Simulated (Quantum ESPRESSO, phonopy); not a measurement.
## NaF: highest at Gamma without the LO-TO term against volume, fitted and tested on a withheld row

System: NaF, 1 Na and 1 F in the cell, space group Fm-3m. From the study “NaF (Fm-3m): phonons against volume”.

Method: DFT PBE+D3(BJ), scalar-relativistic, plane waves, GBRV ultrasoft pseudopotentials (Quantum ESPRESSO 7.5). Settings shared by all rows: cutoff 45 Ry. The q-mesh is coarse, and the expansion can converge slowly with it.

Results; the value marked ? is withheld:

```csv
volume (Å³/atom),highest at Gamma without the LO-TO term (cm⁻¹)
12.143,270.96
12.33,?
12.518,252.88
12.706,244.15
12.893,235.69
13.144,224.58
```

**Question.** Fit the rows given and predict the highest at Gamma without the LO-TO term at volume = 12.33 Å³/atom.

**Law.** A mode with a constant Grüneisen parameter γ obeys ln ω = const − γ ln V, a straight line in u = ln(V/12.706). In symbols, ln ω = c0 + c1 u, with highest at Gamma without the LO-TO term in cm⁻¹.

**Fit.** Least squares on 5 rows: the means are -0.0023454 for u and 5.50188 for ln ω; the sums about the means are Sxx = 0.00361076 and Sxy = -0.00854686. So c1 = Sxy/Sxx = -2.3671 and c0 = 5.50188 − c1 × (-0.0023454) = 5.4963.

```csv
volume (Å³/atom),u,ln ω,computed,fit,computed − fit
12.143,-0.045321,5.6020,270.96,271.396,-0.436
12.518,-0.014907,5.5329,252.88,252.544,0.336
12.706,0,5.4978,244.15,243.788,0.362
12.893,0.01461,5.4625,235.69,235.501,0.189
13.144,0.033891,5.4142,224.58,224.995,-0.415
```

The slope gives γ = −c1 = 2.37: the frequency falls as the cell expands.

**Prediction.** At volume = 12.33 Å³/atom, u = -0.030039, the fit gives ln ω = 5.5674, so the law predicts 261.754 cm⁻¹. The computed value is 261.80 cm⁻¹, 0.046 above the prediction (under 0.1 % of it). The row lies between fitted rows, so this is an interpolation.

Wall times in the study that this comes from, which may hold more runs than are used here (PBE+D3(BJ), NaF, cutoff 45 Ry), on shared hosts:

| program | run | atoms | k-mesh | supercell | hardware | runs | wall time |
| --- | --- | --- | --- | --- | --- | --- | --- |
| Quantum ESPRESSO's pw.x | SCF | 2 | 6×6×6 | – | 8 MPI ranks of Arm Neoverse V1 | 1 | 1.4 s |
| Quantum ESPRESSO's pw.x | cell relaxation | 2 | 8×8×8 | – | 8 MPI ranks of Arm Neoverse V1 | 1 | 5.3 s |
| Quantum ESPRESSO's pw.x | SCF | 2 | 8×8×8 | – | 8 MPI ranks of Arm Neoverse V1 | 6 | 1.8 to 1.9 s each |
| Quantum ESPRESSO's d3hess.x | Hessian of the dispersion term | 2 | 8×8×8 | – | 1 thread of Arm Neoverse V1 | 3 | 1.9 s each |
| Quantum ESPRESSO's ph.x | phonons by linear response | 2 | 8×8×8 | – | 8 MPI ranks of Arm Neoverse V1 | 6 | 20 s each |
| Quantum ESPRESSO's pw.x | SCF | 16 in the unit cell | 3×3×3 | 2×2×2 | 4 MPI ranks of Arm Neoverse V1 | 7 | 35 to 40 s each |

Each time is that of one step. Some steps read the files of earlier runs, which need not all be listed here.

[Logs are printed without paths, hosts, clocks, repeated set-up lines and the standing remarks that a program may print on its own settings, such as how far it seeks lower states.]

[Hosts, paths, dates, database ids (printed as entryN), source tags and the programs' standing remarks are cut or masked in the printed files.]

[A step with changed settings may run another functional than the one named; its input shows which.]
